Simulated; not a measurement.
# Br_P in BP (F-43m), charge +1, part 2 of 2

One charge state (+1) of a substitutional impurity in BP (F-43m), run in a cell of 54 host atoms with 1 P taken out and 1 Br put in.

Plane-wave PAW DFT, r2SCAN; relaxation and single points of a defect supercell at fixed charge in a uniform background.

So far: The structure; Relaxation, r2SCAN.

## 3. Single point

Level of this step: plane-wave PAW DFT, r2SCAN; single point of a charged defect supercell on the structure relaxed with r2SCAN; PAW set soft_1.

This run also reports how far each state near the gap is spread, and the spin density at the nuclei.

qp1_M1.point/input.yaml

```yaml
crystal:
  checkpoint: "../qp1_M1.relax.run"
  host: checkpoint
total_charge: 1
basis:
  ecutwfc: 500
  xc_grid: 2
hamiltonian:
  xc: r2scan
  pseudopotentials: { kind: paw, paw: { folder: soft_1 } }
kpoints:
  mp_grid: { grid: [2, 2, 2], shift: [0.5, 0.5, 0.5] }
magnetization:
  spin_polarized: true
  initial_magnetization: 1
  spin_locking: { lock_magnetization: hard }
scf:
  occupations: { method: fixed }
  max_iter: 100
output:
  forces: true
  eigenvalues: true
  charged_corrections:
    epsilon: 9.31
    static_epsilon: 9.42
    defect_position: [0.25, 0.583333, 0.583333]
  eigenstates: { localisation: true }
  populations: true
  efg: {}
checkpoint:
  read: "../qp1_M1.relax.run"
  write: "../qp1_M1.point.run"
  compress: false
  write_wavefunctions: false
  write_every: 100000
```

The run is started by

```sh
$ dft run input.yaml --threads 4 --pin off --max-ram 7536MiB --backend cpu --events-out ev --progress --plain --runs-dir out
```

Numbers of over 12 decimals in the logs are rounded to 6 here.

The program printed:

```text
[...]
crystal.checkpoint: the structure is that of <dir>, a `relax` run, at its step 7: its result, under r2scan at a charge of 1 e; 54 atoms read, 0 with a starting moment; crystal.structure_sha256 for this input is
[...]
Crystal: 54 atoms, lattice volume = 630.129 Å³
Basis set: ecut = 500 eV, 16049 PW (Γ), exchange–correlation on 144×144×144 points (8 copies of the dense FFT grid, shifted against one another)
Bands: 163, of which v1, the nominal top of the filled ones, is band 109 counted from 1 (108 counted from 0)
Symmetry: 1 space group operations
[...]
k-points: 4 of 8 (time reversal used)
[...]
Stability of the state it starts from, as read at its close in the collinear treatment: not read, because the mixer in use, unlike msr1, does not test its closes by its own steps (another_mixer); its run was given moments
Starting moments: Σ|m| = 1 μB on 54 of 54 sites; this step starts from the density that it was given
[...]
SCF iter   1: F=—  HF=-26789.088179 eV  |F-HF|=—  |Δ(HF+E_count)|=         —  Δρ=4.48e-7 (↑4.48e-7 ↓4.43e-7)  dr2=5.12e-9  dr2_τ=2.16e-11  dr2_m=2.83e-12  M=1.000 μB ∫|m|=1.099 μB  β_m=1.20  ethr=7.51e-12  ⟨swp⟩=3.1  Hψ=3077  notcnv=0
[...]
SCF iter   2: F=-26789.088179 eV  HF=-26789.088179 eV  |F-HF|=4.91e-10  |Δ(HF+E_count)|=  4.95e-10  Δρ=3.40e-7 (↑3.40e-7 ↓3.40e-7)  dr2=2.99e-9  dr2_τ=1.29e-11  dr2_m=2.53e-13  M=1.000 μB ∫|m|=1.099 μB  ethr=2.36e-12  ⟨swp⟩=2.0  Hψ=1977  notcnv=0
SCF 1 converged in 2 iterations: F = -26789.088179 eV  dr2 = 2.99e-9
[...]
this state was not tested for a lower state beside it, because the mixer in use, unlike msr1, does not test its closes by its own steps (another_mixer; see scf.mixing.algorithm and scf.lower_state_search)
SCF converged after 2 iterations
Magnetization: 1.0000 μB (109.0000 up, 108.0000 down)
Absolute magnetization: 1.1026 μB (∫|ρ↑−ρ↓|, with the PAW one-centre terms)
[...]
Per-site moments (μB) at R_I (Å): [(0.00111171, 0.808580), (0.0011972, 0.809761), (0.00487225, 0.808736), [... 51 left out ...]
Free energy (F): -26789.088179 eV
[...]
Internal energy: -26789.088179 eV  (E = F + TS)
E sigma→0 (E₀):  -26789.088179 eV
Fermi energy:    10.500495 (↑ 10.548181, ↓ 8.994435) eV
[...]
--- Forces (eV/Å), atoms counted from 1 ---
  atom   1  B     -0.00037163     0.00038229     0.00111747
  atom   2  P      0.00072956    -0.00006575     0.00126228
  [... 1 atom left out ...]
  atom   4  P     -0.00127071     0.00024043    -0.00039266
  [... 3 atoms left out ...]
  atom   8  P     -0.00157367     0.00008681     0.00028567
  [... 1 atom left out ...]
  atom  10  Br     0.00548471    -0.00370975    -0.00285669
  [... 1 atom left out ...]
  atom  12  P      0.00077751     0.00038133     0.00178827
  [... 4 atoms left out ...]
  atom  17  B     -0.00510305     0.00613982     0.00544302
  [... 10 atoms left out ...]
  atom  28  P      0.00004320    -0.00095054     0.00006794
  atom  29  B     -0.00202771     0.00535943    -0.00404206
  [... 3 atoms left out ...]
  atom  33  B     -0.00303938    -0.00413904     0.00422518
  [... 1 atom left out ...]
  atom  35  B      0.00128075     0.00133071    -0.00052369
  [... 10 atoms left out ...]
  atom  46  P     -0.00142654    -0.00293492    -0.00413960
  [... 8 atoms left out ...]
  max |Σ_I F_I| component: 3.15e-3 eV/Å
--- PAW observables at the nuclei: V_zz in 10²¹ V/m², potentials from the cell's mean, atoms counted from 1 ---
  [... 6 lines on atoms farther from the defect left out ...]
  atom   4  P  V_zz =    +0.875385   η = 0.2633   by run symmetry: allowed
            electrostatic potential = -1495.253042 V   contact ρ = 16083.805518 e/Å³   contact ρ_s (e/Å³): all electrons -0.004361, valence +0.000546
  [... 6 lines on atoms farther from the defect left out ...]
  atom   8  P  V_zz =    +0.875936   η = 0.2639   by run symmetry: allowed
[...]
atom  10  Br V_zz =    +4.272428   η = 0.1485   by run symmetry: allowed
[...]
atom  12  P  V_zz =    +0.960472   η = 0.0322   by run symmetry: allowed
[...]
atom  17  B  V_zz =    +2.458071   η = 0.0611   by run symmetry: allowed
[...]
atom  28  P  V_zz =    +0.952622   η = 0.0123   by run symmetry: allowed
[...]
atom  29  B  V_zz =    +2.463494   η = 0.0616   by run symmetry: allowed
[...]
atom  33  B  V_zz =    +2.463466   η = 0.0618   by run symmetry: allowed
[...]
atom  35  B  V_zz =    +2.719204   η = 0.0013   by run symmetry: allowed
[...]
atom  46  P  V_zz =    +0.846741   η = 0.2803   by run symmetry: allowed
[...]
--- Charged-cell corrections in eV (Makov–Payne, q = +1.000 e, ε = 9.310 of the electrons, 9.420 with the ions) ---
[...]
E_corr1          = +0.260537  (monopole, q²α_M/2εL)
  F Makov-Payne    = n/a  (the rows are of the electrons' constant alone; dft place-levels tells what screens the charge)
[...]
--- Band table (eV; the first three rows and the last of 8) ---
[...]
[... further k-points left out ...]
--- Löwdin populations: 54 sites ---
  site symbol       q [e]    m [muB]
     0      B      3.6265     0.0030
     1      P      4.2866     0.0036
  [... 1 atom left out ...]
     3      P      4.2822    -0.0026
  [... 3 atoms left out ...]
     7      P      4.2822    -0.0026
  [... 1 atom left out ...]
     9     Br      6.3476     0.0422
  [... 1 atom left out ...]
    11      P      4.2796     0.0012
  [... 4 atoms left out ...]
    16      B      3.5241     0.1837
  [... 10 atoms left out ...]
    27      P      4.2793     0.0012
    28      B      3.5236     0.1770
  [... 3 atoms left out ...]
    32      B      3.5236     0.1770
  [... 1 atom left out ...]
    34      B      3.4982     0.0665
  [... 10 atoms left out ...]
    45      P      4.2819    -0.0030
  [... 8 atoms left out ...]
  spilling = 0.008501 (of n_electrons = 217.000000)
```

Run time: 55 s. Hardware: 4 threads of Arm Neoverse V1, shared host; peak memory 3 GiB.

States next to the filling edge at the first k-point, on the run's own zero (eigenstates.tsv). The participation number counts the atoms that a state is spread over, of 54; bands count from 0.

```csv
spin,band,energy (eV),occupation,participation,largest share on,share
down,102,7.761,1.00,46.2,B5,0.03
down,103,8.068,1.00,51.8,B1,0.03
down,104,8.069,1.00,51.8,B27,0.03
down,105,8.247,1.00,49.7,B9,0.03
down,106,8.994,1.00,51.2,B9,0.03
down,107,8.994,1.00,51.3,B9,0.03
down,108,10.453,0.00,19.8,B17,0.11
down,109,11.070,0.00,44.8,B17,0.07
down,110,11.072,0.00,45.2,B29,0.05
down,111,11.127,0.00,31.5,B35,0.10
down,112,11.422,0.00,46.9,B17,0.05
up,103,8.055,1.00,51.8,B1,0.03
up,104,8.055,1.00,51.8,B27,0.03
up,105,8.227,1.00,49.5,B9,0.03
up,106,8.982,1.00,51.2,B9,0.03
up,107,8.982,1.00,51.3,B9,0.03
up,108,10.053,1.00,15.1,B17,0.13
up,109,10.920,0.00,29.4,B17,0.11
up,110,10.929,0.00,30.1,Br10,0.08
up,111,11.046,0.00,28.0,B35,0.12
up,112,11.353,0.00,46.8,B17,0.05
up,113,11.355,0.00,46.7,B33,0.04
```

Valence electrons by atom (Löwdin), nearest atoms first, with the excess over far atoms of the same element, which can also hold differences between inequivalent host sites (the log counts sites from 0):

```
atom  distance from the centre (Å)  electrons  excess
Br10                          0.01      6.348       -
 B35                          2.19      3.498  -0.125
 B29                          2.23      3.524  -0.100
 B33                          2.23      3.524  -0.100
 B17                          2.24      3.524  -0.099
  P4                          3.23      4.282  -0.004
  P8                          3.23      4.282  -0.004
 P46                          3.23      4.282  -0.004
```

The largest moments in the atoms' spheres: B17 0.08, B29 0.07, B33 0.07, Br10 0.03, B35 0.03, B41 0.01 μB.

Contact couplings A = (2/3) μ0 ge μB gN μN ρs / (2S h), for each element's most abundant magnetic isotope:

```
atom  isotope  distance from the centre (Å)  contact spin density (e/Å³)  A (MHz)
Br10     79Br                          0.01                         14.5   2417.8
 B17      11B                          2.24                        0.265     56.3
 B29      11B                          2.23                        0.260     55.2
 B33      11B                          2.23                        0.260     55.2
 P36      31P                          5.55                        0.151     40.5
 P38      31P                          5.55                       0.0870     23.4
 P34      31P                          5.55                       0.0824     22.1
 P30      31P                          5.55                       0.0823     22.1
 P18      31P                          5.55                       0.0816     21.9
 B41      11B                          4.94                        0.101     21.4
```

From the caveats of place-levels on the r2SCAN run of this state at a 2×2×2 shifted mesh, each cut to its opening words:

- charge +1 (1 μB): it parts from the run at its places by a charge that spreads by about 2.1 Å along one vector (1.4 Å or more is wide), by its potential at epsilon 9.31, taken [...]
- charge +1 (1 μB): its alignment with the host at atomic sites is doubtful: the mean over the far sites moves by -0.0561 eV from their farther parts to their nearer, more than [...]
- charge +1 (1 μB): flagged: stability check not made

## 4. What came out

```
charge                                                                 : +1
total moment                                                           : 1.00 μB, locked in the input
energy gained in the first finished relaxation of this state as set up : 2.72 eV, from the randomly displaced start
largest displacement from the ideal sites                              : 0.28 Å
neighbours of Br10                                                     : B 2.18, B 2.24, B 2.24, B 2.24, P 3.23, P 3.23, P 3.23, P 3.24, P 3.24, P 3.24, P 3.24, P 3.24, P 3.24, P 3.24 Å
move of Br10 off its site                                              : 0.00 Å
states at the filling edge                                             : highest filled above lowest empty
```

What this shows: At charge +1 the cell relaxes by 2.72 eV from its start (a figure that depends in part on that start) in its first finished relaxation; after the last one (r2SCAN) atoms stand up to 0.28 Å from the ideal sites. place-levels (r2SCAN) holds charge +1 at 1 μB, and puts (+2/+1) at 0.48 eV and (+1/0) at 1.09 eV above the valence top, with a gap of 1.41 eV. The energy fell by 2.721 eV from the randomly displaced start; against the sites as typed, B17 ends farthest off, by 0.28 Å, once the mean shift is taken out. Against a neutral run at the same places, place-levels reads the difference in charge as wide (2.11 Å where it is widest against the cell, wide from 1.36 Å); the carrier so read can be that of either run. Under r2SCAN at a 2×2×2 shifted mesh, the highest filled level lies above the lowest empty one, over k-points or spin channels, which fixed occupations don't describe. Under r2SCAN the spin or a carrier reads as spread out; as far as it is, those hyperfine couplings shrink as the cell grows and aren't those of a centre alone. Keep in mind: r2SCAN makes the gap too small and tends to spread out bound carriers.

[Logs are printed without paths, hosts, clocks, repeated set-up lines and the standing remarks that a program may print on its own settings, such as how far it seeks lower states.]

[Hosts, paths, dates, database ids (printed as entryN), source tags and the programs' standing remarks are cut or masked in the printed files.]

[A defect's name tells the site on which it was built; relaxed atoms can leave that site.]

[For some hosts the program warned that the k-mesh of the response run may be too coarse for force constants and the static dielectric constant; such warnings are not shown here.]
